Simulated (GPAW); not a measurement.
## Optical response of CaS (Oldhamite)

Aim: the dielectric function of CaS (Oldhamite), and the optical constants that follow from it. The cell comes from an older database entry, whose edges can differ from later determinations, mostly by under a per cent.

Main program and level: GPAW 26.7.0; DFT, PBE, plane-wave PAW (GPAW data sets), scalar-relativistic, RPA, optical limit.

Most raw output is cut from this account.

The database entry behind the starting cell differs from later determinations by our own check (0.1 to 0.3 % short, probably kX units), so it need not match the best structure at ambient conditions.

## (1) The structure

It takes space group Fm-3m (No. 225, cubic). Conventional cell: a = 5.686 Å, b = 5.686 Å, c = 5.686 Å, α = 90.00°, β = 90.00°, γ = 90.00°. Nearest to Ca lie 6 S at 2.84 Å. S has 6 Ca at 2.84 Å nearest. Farther neighbours and most contacts between anions are not listed.

## (2) Ground state

First the ground state: is it a metal or has it a gap?

This step: DFT, PBE, plane-wave PAW (GPAW data sets), scalar-relativistic, ground state (GPAW 26.7.0).

Contents of gs.py:

```python
from ase import Atoms
from ase.dft.bandgap import bandgap
from gpaw import GPAW, PW, FermiDirac

atoms = Atoms(['Ca', 'S'],
              cell=[[0.000000000000, 2.843000000000, 2.843000000000],
                    [2.843000000000, 0.000000000000, 2.843000000000],
                    [2.843000000000, 2.843000000000, 0.000000000000]],
              scaled_positions=[[0.000000000000, 0.000000000000, 0.000000000000],
                                [0.500000000000, 0.500000000000, 0.500000000000]],
              pbc=[True, True, True])
atoms.calc = GPAW(mode=PW(500), xc='PBE', kpts={'size': (7, 7, 7), 'gamma': True},
                  occupations=FermiDirac(0.05), maxiter=150, txt='gs.txt')
print('energy (eV)', atoms.get_potential_energy())
print('Fermi level (eV)', atoms.calc.get_fermi_level())
print('valence electrons', atoms.calc.get_number_of_electrons())
print('gap (eV)', bandgap(atoms.calc, output=None)[0])
print('direct gap (eV)', bandgap(atoms.calc, direct=True, output=None)[0])
atoms.calc.write('gs.gpw')
```

The run is started by

```
OMP_NUM_THREADS=1 python gs.py
```

Elapsed: 6.2 s, on 1 thread of Arm Neoverse V1, shared host; peak memory 0.13 GiB.

Numbers from this step:

```
energy                 : -10.44 eV
Fermi energy           : 5.794 eV
gap on the k-mesh      : 2.890 eV
direct gap on the mesh : 3.787 eV
electrons              : 16
```

There is a gap, 2.89 eV on this mesh (points off the mesh can give less), so no carriers' term is needed.

## (3) Bands for the response

The response needs many more empty bands than the density does.

This step: DFT, PBE, plane-wave PAW (GPAW data sets), scalar-relativistic, bands at fixed density (GPAW 26.7.0).

Contents of nscf.py:

```python
from ase.dft.bandgap import bandgap
from gpaw import GPAW, FermiDirac

calc = GPAW('gs.gpw').fixed_density(kpts={'size': (11, 11, 11), 'gamma': True}, nbands=37, convergence={'bands': 31},
                                    occupations=FermiDirac(0.001), txt='nscf.txt')
print('gap (eV)', bandgap(calc, output=None)[0])
print('direct gap (eV)', bandgap(calc, direct=True, output=None)[0])
print('top band over the Fermi level (eV)', min(calc.get_eigenvalues(kpt=k)[30] for k in range(len(calc.get_ibz_k_points()))) - calc.get_fermi_level())
calc.write('full.gpw', mode='all')
```

The run is started by

```
OMP_NUM_THREADS=1 python nscf.py
```

Elapsed: 53 s, on 1 thread; peak memory 0.19 GiB.

Numbers from this step:

| Property | Result |
| --- | --- |
| gap on the k-mesh | 2.400 eV |
| direct gap on the mesh | 3.203 eV |

## (4) Dielectric function, RPA

Transitions between filled and empty bands, summed over the zone, give the optical response, so mesh, band count and broadening shape it.

The induced potential is part of this response.

This step: DFT, PBE, plane-wave PAW (GPAW data sets), scalar-relativistic, RPA, optical limit (GPAW 26.7.0).

Contents of df.py:

```python
from gpaw.response.df import DielectricFunction

df = DielectricFunction('full.gpw', frequencies={'type': 'nonlinear', 'domega0': 0.03, 'omega2': 8},
                        ecut=50,
                        eta=0.15,
                        nbands=31,
                        txt='df.txt')
for direction in ['x']:
    df.get_dielectric_function(xc='RPA', direction=direction, filename=f'df_{direction}.csv')
```

The run is started by

```
OMP_NUM_THREADS=1 python df.py
```

Run time: 8.7 s. Hardware: 1 thread; peak memory 0.21 GiB.

Read-outs, printed or worked out from the files:

```
electronic dielectric constant ε∞, mean over x, y and z (by symmetry where fewer were run) : 4.683
main peak of Im epsilon, first axis                                                        : 5.929 eV
```

Some rows of df_x.csv (energy; Re and Im without local fields; Re and Im with them):

```text
0.000000, 5.395542, -0.000000, 4.683444, -0.000000
0.429336, 5.420468, 0.017636, 4.703004, 0.013831
0.878195, 5.502679, 0.038100, 4.767414, 0.029808
1.347938, 5.661122, 0.064926, 4.891111, 0.050555
1.840057, 5.934244, 0.105968, 5.102985, 0.081833
2.356191, 6.412218, 0.185553, 5.469685, 0.141220
2.898142, 7.393595, 0.459582, 6.207585, 0.340173
3.467895, 8.533644, 2.425000, 7.063667, 1.717688
4.067647, 7.637364, 4.463649, 6.742854, 3.226600
4.699832, 6.393044, 5.483625, 5.886333, 4.357886
5.367152, 4.477356, 6.592935, 4.384159, 5.472271
6.072622, 2.554228, 7.238156, 2.790450, 6.226319
6.819608, 1.031305, 6.895272, 1.593586, 5.919921
7.611886, -0.294413, 6.544083, 0.332048, 5.913616
8.453705, -1.557002, 4.161040, -1.065887, 3.836182
9.349861, -1.505628, 2.346691, -1.294491, 2.240320
10.305790, -0.105802, 1.784887, -0.094234, 1.282588
11.327680, 0.202757, 2.363770, 0.533221, 1.461944
12.422601, -0.829130, 1.674366, -0.106945, 1.729872
13.598673, -0.280875, 0.970772, -0.037527, 0.936252
```

Values under the direct gap are tails of Lorentzian lines. Im ε, E ∥ x against photon energy; read off at these points:

photon energy (eV), Im ε, E ∥ x and a bar:
```
    0.000       0.00 
    0.250       0.01 
    0.500       0.02 
    0.750       0.02 
    1.000       0.03 
    1.250       0.05 
    1.500       0.06 
    1.750       0.07 
    2.000       0.10 
    2.250       0.12 #
    2.500       0.17 #
    2.750       0.25 #
    3.000       0.45 ##
    3.250       1.04 #####
    3.500       1.82 ########
    3.750       2.35 ###########
    4.000       3.09 ##############
    4.250       3.53 ################
    4.500       4.07 ###################
    4.750       4.36 ####################
    5.000       5.12 #######################
    5.250       5.41 #########################
    5.318       5.50 #########################
    5.500       4.92 ######################
    5.750       5.72 ##########################
    5.918       6.58 ##############################
    6.000       6.48 ##############################
    6.250       5.48 #########################
    6.500       6.15 ############################
    6.602       6.34 #############################
    6.750       5.99 ###########################
    7.000       5.41 #########################
    7.250       5.69 ##########################
    7.438       6.11 ############################
    7.500       6.00 ###########################
    7.750       6.01 ###########################
    8.000       4.65 #####################
    8.250       3.99 ##################
    8.500       3.73 #################
    8.750       3.38 ###############
    9.000       2.80 #############
    9.250       2.45 ###########
    9.500       1.87 #########
    9.750       1.37 ######
   10.000       1.36 ######
   10.250       1.27 ######
   10.500       1.32 ######
   10.750       1.35 ######
   11.000       1.28 ######
   11.250       1.34 ######
   11.500       1.56 #######
   11.750       1.57 #######
   12.000       1.84 ########
   12.181       1.88 #########
   12.250       1.86 ########
   12.500       1.67 ########
   12.750       1.37 ######
   13.000       1.19 #####
   13.250       1.06 #####
   13.500       0.99 ####
   13.750       0.87 ####
```

Re ε, E ∥ x against photon energy:

photon energy (eV), Re ε, E ∥ x and a bar from the least value:
```
      0.0       4.68 ######################
      0.5       4.71 ######################
      1.0       4.79 ######################
      1.5       4.95 #######################
      2.0       5.20 #######################
      2.5       5.62 #########################
      3.0       6.43 ############################
      3.5       7.04 ##############################
      4.0       6.81 #############################
      4.5       6.40 ############################
      5.0       5.55 #########################
      5.5       4.07 ###################
      6.0       3.23 ################
      6.5       2.93 ###############
      7.0       1.34 ##########
      7.5       0.58 #######
      8.0      -1.42 
      8.5      -1.05 #
      9.0      -1.24 #
      9.5      -1.21 #
     10.0      -0.40 ####
     10.5       0.01 #####
     11.0       0.19 ######
     11.5       0.39 ######
     12.0       0.35 ######
     12.5      -0.16 ####
     13.0      -0.14 #####
     13.5      -0.06 #####
```

Values under the direct gap are tails of Lorentzian lines. Im ε, E ∥ x against photon energy; read off at these points:

| photon energy (eV) | without local fields | with local fields |
| --- | --- | --- |
| 0.000 | 0 | 0 |
| 0.250 | 0.0102 | 0.00797 |
| 0.500 | 0.0207 | 0.0162 |
| 0.750 | 0.0319 | 0.0250 |
| 1.000 | 0.0444 | 0.0347 |
| 1.250 | 0.0586 | 0.0457 |
| 1.500 | 0.0757 | 0.0588 |
| 1.750 | 0.0969 | 0.0750 |
| 2.000 | 0.125 | 0.0959 |
| 2.250 | 0.164 | 0.125 |
| 2.500 | 0.224 | 0.169 |
| 2.750 | 0.333 | 0.249 |
| 3.000 | 0.619 | 0.455 |
| 3.250 | 1.44 | 1.04 |
| 3.500 | 2.58 | 1.82 |
| 3.750 | 3.38 | 2.35 |
| 4.000 | 4.33 | 3.09 |
| 4.250 | 4.71 | 3.53 |
| 4.500 | 5.34 | 4.07 |
| 4.750 | 5.50 | 4.36 |
| 5.000 | 6.37 | 5.12 |
| 5.250 | 6.68 | 5.41 |
| 5.500 | 5.88 | 4.92 |
| 5.750 | 7.23 | 5.72 |
| 5.867 | 7.99 | 6.50 |
| 5.918 | 7.92 | 6.58 |
| 6.000 | 7.63 | 6.48 |
| 6.250 | 6.46 | 5.48 |
| 6.500 | 7.41 | 6.15 |
| 6.548 | 7.58 | 6.33 |
| 6.750 | 7.06 | 5.99 |
| 7.000 | 6.16 | 5.41 |
| 7.250 | 6.54 | 5.69 |
| 7.381 | 6.94 | 6.10 |
| 7.500 | 6.69 | 6.00 |
| 7.750 | 6.53 | 6.01 |
| 8.000 | 4.92 | 4.65 |
| 8.250 | 4.39 | 3.99 |
| 8.500 | 4.04 | 3.73 |
| 8.750 | 3.46 | 3.38 |
| 9.000 | 2.93 | 2.80 |
| 9.250 | 2.60 | 2.45 |
| 9.500 | 1.95 | 1.87 |
| 9.750 | 1.52 | 1.37 |
| 10.000 | 1.69 | 1.36 |
| 10.250 | 1.76 | 1.27 |
| 10.500 | 1.77 | 1.32 |
| 10.750 | 1.88 | 1.35 |
| 11.000 | 1.80 | 1.28 |
| 11.250 | 2.21 | 1.34 |
| 11.500 | 2.26 | 1.56 |
| 11.750 | 2.33 | 1.57 |
| 11.866 | 2.43 | 1.73 |
| 12.000 | 2.28 | 1.84 |
| 12.250 | 1.86 | 1.86 |
| 12.500 | 1.57 | 1.67 |
| 12.750 | 1.18 | 1.37 |
| 13.000 | 1.14 | 1.19 |
| 13.250 | 1.01 | 1.06 |
| 13.500 | 0.983 | 0.985 |
| 13.750 | 0.954 | 0.875 |

The reflectivity at normal incidence, E ∥ x has structure finer than the step of the table below, so its rows give means over 0.5 eV, whole bins alone (the curve runs from 0 to 14.0 eV). Peaks (eV: height): 7.97: 38.6, 9.48: 38.7, 12.75: 23.8.

Reflectivity at normal incidence, E ∥ x against photon energy; means over each step:

| photon energy (eV) | reflectivity at normal incidence, E ∥ x (%) |
| --- | --- |
| 0.5 | 13.6 |
| 1.0 | 13.9 |
| 1.5 | 14.4 |
| 2.0 | 15.2 |
| 2.5 | 16.6 |
| 3.0 | 19.0 |
| 3.5 | 21.3 |
| 4.0 | 22.6 |
| 4.5 | 23.4 |
| 5.0 | 24.8 |
| 5.5 | 24.4 |
| 6.0 | 27.7 |
| 6.5 | 27.5 |
| 7.0 | 28.0 |
| 7.5 | 31.5 |
| 8.0 | 36.2 |
| 8.5 | 34.5 |
| 9.0 | 36.5 |
| 9.5 | 37.9 |
| 10.0 | 26.5 |
| 10.5 | 17.3 |
| 11.0 | 13.5 |
| 11.5 | 12.3 |
| 12.0 | 15.2 |
| 12.5 | 21.3 |
| 13.0 | 21.3 |
| 13.5 | 18.5 |

Values under the direct gap are tails of Lorentzian lines. Table of loss function −Im 1/ε at q → 0, E ∥ x by energy loss; read off at these points:

| energy loss (eV) | loss function −Im 1/ε at q → 0, E ∥ x |
| --- | --- |
| 0.000 | 0 |
| 0.250 | 3.6e-4 |
| 0.500 | 7.3e-4 |
| 0.750 | 0.00111 |
| 1.000 | 0.00151 |
| 1.250 | 0.00194 |
| 1.500 | 0.00240 |
| 1.750 | 0.00293 |
| 2.000 | 0.00355 |
| 2.250 | 0.00432 |
| 2.500 | 0.00536 |
| 2.750 | 0.00704 |
| 3.000 | 0.0109 |
| 3.250 | 0.0215 |
| 3.500 | 0.0344 |
| 3.750 | 0.0436 |
| 4.000 | 0.0552 |
| 4.250 | 0.0665 |
| 4.500 | 0.0708 |
| 4.750 | 0.0809 |
| 5.000 | 0.0899 |
| 5.250 | 0.101 |
| 5.500 | 0.121 |
| 5.750 | 0.0986 |
| 6.000 | 0.124 |
| 6.250 | 0.147 |
| 6.500 | 0.133 |
| 6.750 | 0.154 |
| 7.000 | 0.174 |
| 7.250 | 0.163 |
| 7.500 | 0.165 |
| 7.750 | 0.166 |
| 8.000 | 0.197 |
| 8.250 | 0.241 |
| 8.500 | 0.248 |
| 8.750 | 0.256 |
| 9.000 | 0.299 |
| 9.250 | 0.322 |
| 9.500 | 0.377 |
| 9.750 | 0.537 |
| 10.000 | 0.676 |
| 10.250 | 0.773 |
| 10.306 | 0.775 |
| 10.500 | 0.756 |
| 10.750 | 0.728 |
| 11.000 | 0.762 |
| 11.250 | 0.654 |
| 11.500 | 0.602 |
| 11.750 | 0.579 |
| 12.000 | 0.525 |
| 12.250 | 0.538 |
| 12.500 | 0.593 |
| 12.750 | 0.694 |
| 13.000 | 0.829 |
| 13.250 | 0.934 |
| 13.500 | 1.01 |
| 13.750 | 1.14 |
| 13.862 | 1.18 |

From ε follow the optical constants at some laser and lamp lines:

| wavelength (nm) | n | k | R (%) | 1/α |
| --- | --- | --- | --- | --- |
| 1550 | 2.18 | 0.006 | 13.8 | 20 µm |
| 633 | 2.27 | 0.020 | 15.1 | 2.5 µm |
| 532 | 2.33 | 0.029 | 16.0 | 1.4 µm |
| 405 | 2.57 | 0.109 | 19.4 | 295 nm |
| 365 | 2.67 | 0.275 | 21.1 | 106 nm |
| 308 | 2.67 | 0.588 | 22.7 | 42 nm |
| 193 | 2.19 | 1.309 | 26.3 | 12 nm |

Below the direct gap, k and the depth come from the tails of the Lorentzian lines, not from transitions.

Rows near the edge hang on the gap, which this functional as a rule makes too small, and phonon-assisted absorption is left out.

## (5) Results

```yaml
electronic_dielectric_constant_eps_infinity_mean_over_x_y_and_z_by_symmetry_where_fewer_were_run_rpa: 4.68
main_peak_of_im_epsilon_first_axis: 5.93 eV
```

In words: At this level (PBE, RPA) CaS has ε∞ = 4.68 and n = 2.18 at 1550 nm, and Im ε peaks at 5.9 eV. On the mesh the gap is 2.40 eV and the least direct gap 3.20 eV, so on this mesh the band edges lie at different points. Local fields change the static value along x from 5.40 to 4.68 (-13 %). Distinct maxima of Im ε, read by a parabola through the highest points, lie at 5.33 eV (5.5), 5.93 eV (6.6), 6.58 eV (6.4) and 7.41 eV (6.1). Excitons and phonon-assisted transitions are missing; PBE gaps are as a rule too small, which pulls the onset down and ε∞ up. The sum runs over mesh points, so small or evenly spaced maxima can still be ripples of the mesh.

[Machine, clock and banner lines and Python warnings are left out of the logs.]

[Logs are printed without paths, hosts, clocks, repeated set-up lines and the standing remarks that a program may print on its own settings, such as how far it seeks lower states.]

[Hosts, paths, dates, database ids (printed as entryN), source tags and the programs' standing remarks are cut or masked in the printed files.]
